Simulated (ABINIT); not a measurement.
# A GW chain in ABINIT: AlAs (F-43m), part 3 of 3

Aim: the G0W0 gap of AlAs (F-43m) on LDA, step by step.

ABINIT 10.8.3; LDA and many-body steps on it, plane waves. Known limits of the many-body steps: not at the basis limit; exchange with frozen shells missing; no spin-orbit coupling; coarse k mesh.

So far. Step 3 (Bands along the symmetry lines): The gap is 1.351 eV, as in the run before at this level. Step 4 (Empty states on the mesh, 4×4×4 mesh, 43 bands): On this mesh the gap is 1.351 eV.

## (5) Screening, 4×4×4 mesh, 39 bands, screening to 106.1 eV

The RPA dielectric matrix is built and inverted for each q.

This step: RPA screening on LDA, plane waves, norm-conserving pseudopotentials.

The input, run.abi:

```
acell 3*1.0 Angstrom
rprim 
  -0.000000000000 2.830400000000 2.830400000000
  2.830400000000 0.000000000000 2.830400000000
  2.830400000000 2.830400000000 0.000000000000
ntypat 2
znucl 13 33
natom 2
typat 1 2
xred 
  0.000000000000 0.000000000000 0.000000000000
  0.250000000000 0.250000000000 0.250000000000
pp_dirpath "pseudos"
pseudos "Al.upf, As.upf"
ecut 34
ngkpt 4 4 4
nshiftk 1
shiftk 0 0 0
kptopt 1
chksymbreak 0
istwfk *1
occopt 1
irdwfk 1
optdriver 3
nband 39
ecuteps 3.9
inclvkb 2
awtr 1
symchi 1
indata_prefix "in"
outdata_prefix "out"
tmpdata_prefix "tmp"
```

On the command line:

```
OMP_NUM_THREADS=1 mpirun -n 4 abinit run.abi > log
```

Numbers of over 12 decimals in the logs are rounded to 6 here.

The log of the run:

```text
.Version 10.8.3 of ABINIT. v10.8.2 released Aug 2026.

 Symmetries : space group F-4 3 m (#216); Bravais cF (face-center cubic)
[... echo of the input left out ...]
== DATASET  1 ==================================================================
-   mpi_nproc: 4, omp_nthreads: 1 (-1 if OMP is not activated)

--- !DatasetInfo
iteration_state: {dtset: 1, }
dimensions: {natom: 2, nkpt: 8, mband: 39, nsppol: 1, nspinor: 1, nspden: 1, mpw: 2914, }
cutoff_energies: {ecut:  34.0, pawecutdg:  -1.0, }
electrons: {nelect:   1.80000000E+01, charge:   0.00000000E+00, occopt:   1.00000000E+00, tsmear:   1.00000000E-02, }

 SCREENING: Calculation of the susceptibility and dielectric matrices

 Based on a program developped by R.W. Godby, V. Olevano, G. Onida, and L. Reining.
 Incorporated in ABINIT by V. Olevano, G.-M. Rignanese, and M. Torrent.
.Using double precision arithmetic ; gwpc =  8

[... cell and pseudopotentials left out ...]
--------------------------------------------------------------------------------

 ==== K-mesh for the wavefunctions ====
 Number of points in the irreducible wedge :     8
[... list of points left out ...]
 Together with 24 symmetry operations and time-reversal symmetry
 yields    64 points in the full Brillouin Zone.

 ==== Q-mesh for the screening function ====
 Number of points in the irreducible wedge :     8
[... list of points left out ...]
 Together with 24 symmetry operations and time-reversal symmetry
 yields    64 points in the full Brillouin Zone.

 setmesh: FFT mesh size selected  =    27x   27x   27
          total number of points  =        19683

 vcoul_init : cutoff-mode = AUXILIARY_FUNCTION
 q-points for optical limit:   1
     1)      0.000010    0.000020    0.000030

- screening: taking advantage of time-reversal symmetry
- Maximum band index for partially occupied states nbvw = 9
- Remaining bands to be divided among processors   nbcw = 30
- Number of bands treated by each node ~7

 Number of electrons calculated from density =   18.0000; Expected =   18.0000
 average of density, n =  0.058817
 r_s =    1.5952
 omega_plasma =   23.3941 [eV]

 calculating chi0 at frequencies [eV] :
  1    0.000000E+00    0.000000E+00
  2    0.000000E+00    2.339413E+01

--------------------------------------------------------------------------------
  q-point number  1        q = ( 0.000000, 0.000000, 0.000000) [r.l.u.]
--------------------------------------------------------------------------------
[... chi0 elements left out ...]
 For q-point:  0.000010 0.000020 0.000030
  dielectric constant =  15.7611
  dielectric constant without local fields =  17.6744

  Average fulfillment of the sum rule on Im[epsilon] for q-point    1 :     37.88  [%]
[... wings left out ...]
  q-point number  2        q = ( 0.250000, 0.000000, 0.000000) [r.l.u.]
--------------------------------------------------------------------------------
[... chi0 elements left out ...]
  Average fulfillment of the sum rule on Im[epsilon] for q-point    2 :     48.60  [%]

 [... 6 further q-points ...]
```

It took 7.3 s on 4 MPI ranks of Intel Xeon Platinum 8375C at 2.90GHz (Ice Lake), shared host; peak memory 0.51 GiB.

Numbers from this step:

- ε∞ with local fields, on this mesh, along the program's q direction: 15.76
- the same without local fields: 17.67
- plasma frequency: 23.39 eV
- plane waves in the screening matrix: 113

Local fields lower ε∞ by 11 %. On a Γ-centred mesh this coarse the value itself is usually too large, while a short band sum pulls it down.

## (6) Self-energy, 4×4×4 mesh, 39 bands, screening to 106.1 eV

The self-energy is evaluated for the states that the input lists, and the levels follow from it, in one-shot runs by the linearised quasiparticle equation.

This step: G0W0 on LDA, plane waves, norm-conserving pseudopotentials.

Changes to run.abi since step 5:

```diff
@@ -23,8 +23,17 @@
 irdwfk 1
-optdriver 3
+optdriver 4
 nband 39
+gwcalctyp 0
+ecutsigx 34
+symsigma 1
+nkptgw 2
+kptgw 
+  0.0000000000 0.0000000000 0.0000000000
+  0.5000000000 0.5000000000 0.0000000000
+bdgw 
+  7 13
+  8 11
 ecuteps 3.9
-inclvkb 2
-awtr 1
-symchi 1
+irdscr 1
+ppmodel 1
 indata_prefix "in"
```

The log of the run:

```text
.Version 10.8.3 of ABINIT. v10.8.2 released Aug 2026.

 Symmetries : space group F-4 3 m (#216); Bravais cF (face-center cubic)
[... echo of the input left out ...]
== DATASET  1 ==================================================================
-   mpi_nproc: 4, omp_nthreads: 1 (-1 if OMP is not activated)

--- !DatasetInfo
iteration_state: {dtset: 1, }
dimensions: {natom: 2, nkpt: 8, mband: 39, nsppol: 1, nspinor: 1, nspden: 1, mpw: 2914, }
cutoff_energies: {ecut:  34.0, pawecutdg:  -1.0, }
electrons: {nelect:   1.80000000E+01, charge:   0.00000000E+00, occopt:   1.00000000E+00, tsmear:   1.00000000E-02, }

 SIGMA: Calculation of the GW corrections

 Based on a program developped by R.W. Godby, V. Olevano, G. Onida, and L. Reining.
 Incorporated in ABINIT by V. Olevano, G.-M. Rignanese, and M. Torrent.
.Using double precision arithmetic ; gwpc =  8

[... cell and pseudopotentials left out ...]
--------------------------------------------------------------------------------

 ==== K-mesh for the wavefunctions ====
 Number of points in the irreducible wedge :     8
[... list of points left out ...]
 Together with 24 symmetry operations and time-reversal symmetry
 yields    64 points in the full Brillouin Zone.

 ==== Q-mesh for screening function ====
 Number of points in the irreducible wedge :     8
[... list of points left out ...]
 Together with 24 symmetry operations and time-reversal symmetry
 yields    64 points in the full Brillouin Zone.

 vcoul_init : cutoff-mode = AUXILIARY_FUNCTION
 q-points for optical limit:   1
     1)      0.000010    0.000020    0.000030
 setmesh: FFT mesh size selected  =    40x   40x   40
          total number of points  =        64000

 Number of electrons calculated from density =   18.0000; Expected =   18.0000
 average of density, n =  0.058817
 r_s =    1.5952
 omega_plasma =   23.3941 [eV]

 === KS Band Gaps ===
  >>>> For spin  1
   Minimum direct gap =   1.8347 [eV], located at k-point      :   0.0000  0.0000  0.0000
   Fundamental gap    =   1.3509 [eV], Top of valence bands at :   0.0000  0.0000  0.0000
                                       Bottom of conduction at :   0.5000  0.5000  0.0000
 SIGMA fundamental parameters:
 PLASMON POLE MODEL  1
 number of plane-waves for SigmaX                 2891
 number of plane-waves for SigmaC and W            113
 number of plane-waves for wavefunctions          2891
 number of bands                                    39
 number of independent spin polarizations            1
 number of spinorial components                      1
 number of k-points in IBZ                           8
 number of q-points in IBZ                           8
 number of symmetry operations                      24
 number of k-points in BZ                           64
 number of q-points in BZ                           64
 number of frequencies for dSigma/dE                 9
 frequency step for dSigma/dE [eV]                0.25
 number of omega for Sigma on real axis              0
 max omega for Sigma on real axis  [eV]           0.00
 zcut for avoiding poles [eV]                     0.10

 EPSILON^-1 parameters (SCR file):
 dimension of the eps^-1 matrix on file            113
 dimension of the eps^-1 matrix used               113
 number of plane-waves for wavefunctions          2891
 number of bands                                    39
 number of q-points in IBZ                           8
 number of frequencies                               2
 number of real frequencies                          1
 number of imag frequencies                          1

 matrix elements of self-energy operator (all in [eV])

 Perturbative Calculation

--- !SelfEnergy_ee
iteration_state: {dtset: 1, }
kpoint     : [   0.000,    0.000,    0.000, ]
spin       : 1
KS_gap     :    1.835
QP_gap     :    2.879
Delta_QP_KS:    1.044
data: !SigmaeeData |
     Band     E0 <VxcDFT>   SigX SigC(E0)      Z dSigC/dE  Sig(E)    E-E0       E
        7   3.709 -12.770 -15.317   1.958   0.785  -0.274 -13.232  -0.462   3.247
        8   3.709 -12.770 -15.317   1.958   0.785  -0.274 -13.232  -0.462   3.247
        9   3.709 -12.770 -15.317   1.958   0.785  -0.274 -13.232  -0.462   3.247
       10   5.544 -11.842  -7.656  -3.451   0.792  -0.262 -11.260   0.583   6.126
       11   7.973  -9.499  -4.835  -3.985   0.785  -0.273  -8.966   0.533   8.506
       12   7.973  -9.499  -4.835  -3.985   0.785  -0.273  -8.966   0.533   8.506
       13   7.973  -9.499  -4.835  -3.985   0.785  -0.273  -8.966   0.533   8.506

--- !SelfEnergy_ee
iteration_state: {dtset: 1, }
kpoint     : [   0.500,    0.500,    0.000, ]
spin       : 1
KS_gap     :    3.523
QP_gap     :    4.497
Delta_QP_KS:    0.974
data: !SigmaeeData |
     Band     E0 <VxcDFT>   SigX SigC(E0)      Z dSigC/dE  Sig(E)    E-E0       E
        8   1.536 -11.442 -14.619   2.417   0.770  -0.298 -12.028  -0.586   0.950
        9   1.536 -11.442 -14.619   2.417   0.770  -0.298 -12.028  -0.586   0.950
       10   5.060  -8.534  -4.576  -3.474   0.801  -0.248  -8.146   0.388   5.447
       11   5.922  -9.156  -5.076  -3.454   0.798  -0.252  -8.656   0.500   6.422

== END DATASET(S) ==============================================================
================================================================================

 -outvars: echo values of variables after computation  --------
           etotal      0.0000000000E+00
            nband          39
             nkpt           8
          spgroup         216
 [... the other variables as echoed above ...]

 Calculation completed.
```

Wall time 4.1 s (4 MPI ranks); peak memory 0.53 GiB; 16 s of CPU time.

Numbers from this step:

| Item | Value |
| --- | --- |
| G0W0 gap on the points computed | 2.2 eV |
| starting gap on the mesh | 1.351 eV |
| k of the valence top | 0, 0, 0 |
| k of the conduction bottom | 0.5, 0.5, 0 |
| Z at the valence top | 0.785 |
| Z at the conduction bottom | 0.801 |
| least direct G0W0 gap on the computed points | 2.879 eV |

The gap on the mesh goes from 1.35 eV to 2.20 eV, a correction of +0.85 eV.

Limits: finite bands, cutoff and mesh; exchange with frozen shells missing; no spin-orbit coupling; coarse k mesh. v1 is the top filled band, c1 the lowest empty one. The levels before and after the correction (eV, zero at the valence-band top of each column):

|  | conduction bottom | valence top |
| --- | --- | --- |
| Kohn-Sham | 1.35 | 0.00 |
| G0W0 | 2.20 | 0.00 |

|  | level | energy (eV) |
| --- | --- | --- |
| Kohn-Sham | Γ v3-v1 | 0.000 |
| Kohn-Sham | Γ c1 | 1.835 |
| Kohn-Sham | Γ c2-c4 | 4.264 |
| Kohn-Sham | (0.5 0.5 0) v2-v1 | -2.173 |
| Kohn-Sham | (0.5 0.5 0) c1 | 1.351 |
| Kohn-Sham | (0.5 0.5 0) c2 | 2.213 |
| G0W0 | Γ v3-v1 | 0.000 |
| G0W0 | Γ c1 | 2.879 |
| G0W0 | Γ c2-c4 | 5.259 |
| G0W0 | (0.5 0.5 0) v2-v1 | -2.297 |
| G0W0 | (0.5 0.5 0) c1 | 2.200 |
| G0W0 | (0.5 0.5 0) c2 | 3.175 |

## (7) Where the time went

Times are wall times on 4 MPI ranks of Intel Xeon Platinum 8375C at 2.90GHz (Ice Lake), shared host, good to a factor of about two.

| step | time | share | memory (GiB) |
| --- | --- | --- | --- |
| ground state | 9.9 s | 19 % | 0.32 |
| bands along the symmetry lines | 17 s | 33 % | 0.31 |
| empty states on the mesh | 13 s | 26 % | 0.3 |
| screening | 7.3 s | 14 % | 0.51 |
| self-energy | 4.1 s | 8 % | 0.53 |

## (8) Summary of results

| Quantity | Value |
| --- | --- |
| LDA gap | 1.35 eV, indirect |
| G0W0 gap on the mesh | 2.20 eV |
| GW settings | 4×4×4 mesh, 39 bands, screening to 106.1 eV, Godby-Needs plasmon pole |
| known limits | not at the basis limit; exchange with frozen shells missing; no spin-orbit coupling; coarse k mesh |

What this shows: G0W0 moves the gap on the mesh from 1.35 eV to 2.20 eV (+0.85 eV), with Z of 0.79 and 0.80 at the edges. Local fields lower the RPA ε∞ on this mesh from 17.67 to 15.76; a Γ-centred mesh this coarse tends to raise both, most where the direct gap is narrow, while a short band sum lowers them. Only 2 of the mesh's irreducible points were corrected, so a valley elsewhere could overtake. Against experiment, by G0W0@LDA: the direct gap of 2.88 eV lies −0.14 eV from the measured 3.018 eV (direct, 300 K, quoted 2023). An exciton line or allowed optical edge lies below the quasiparticle gap by the binding energy; a forbidden edge can push the onset above it. The calculation has static nuclei and no excitons; a measured gap holds zero-point and thermal motion, which mostly lowers it. Bands and cutoff are finite, so the gap is not at the basis limit. The miss can reach some tenths of an eV and take either sign; the mesh is an error of its own. In the G0W0 run levels were corrected at 2 k points alone, so a gap called «on the mesh» is the least over those, and an edge elsewhere would be missed. The 4×4×4 mesh is coarse for this cell, which bears on the long-range parts of exchange and screening. The norm-conserving file of at least one element keeps a d shell over frozen s and p shells of the same row. Exchange with those shells is missing from the self-energy, an error of 0.3 to 0.9 eV in cases checked, whose sign depends on which edge lies on those atoms. The many-body steps are scalar-relativistic: spin-orbit coupling is not in them.

[Paths, hosts, dates, memory and timing lines, banners, echoed tables and standing remarks are left out of the program output.]

[Logs are printed without paths, hosts, clocks, repeated set-up lines and the standing remarks that a program may print on its own settings, such as how far it seeks lower states.]

[Runs of the session that timed out or met a known fault of the program may be left out.]

[Hosts, paths, dates, database ids (printed as entryN), source tags and the programs' standing remarks are cut or masked in the printed files.]

[G0W0 gaps are taken among the corrected bands and points alone; a level outside them can change the order at an edge.]

[Where the unnamed code stands beside ABINIT at settings called matched, ABINIT's density can come from a denser mesh and the files from another edition; pairs whose starting gaps differed by over 0.03 eV were left out, so agreement reads better than it is.]
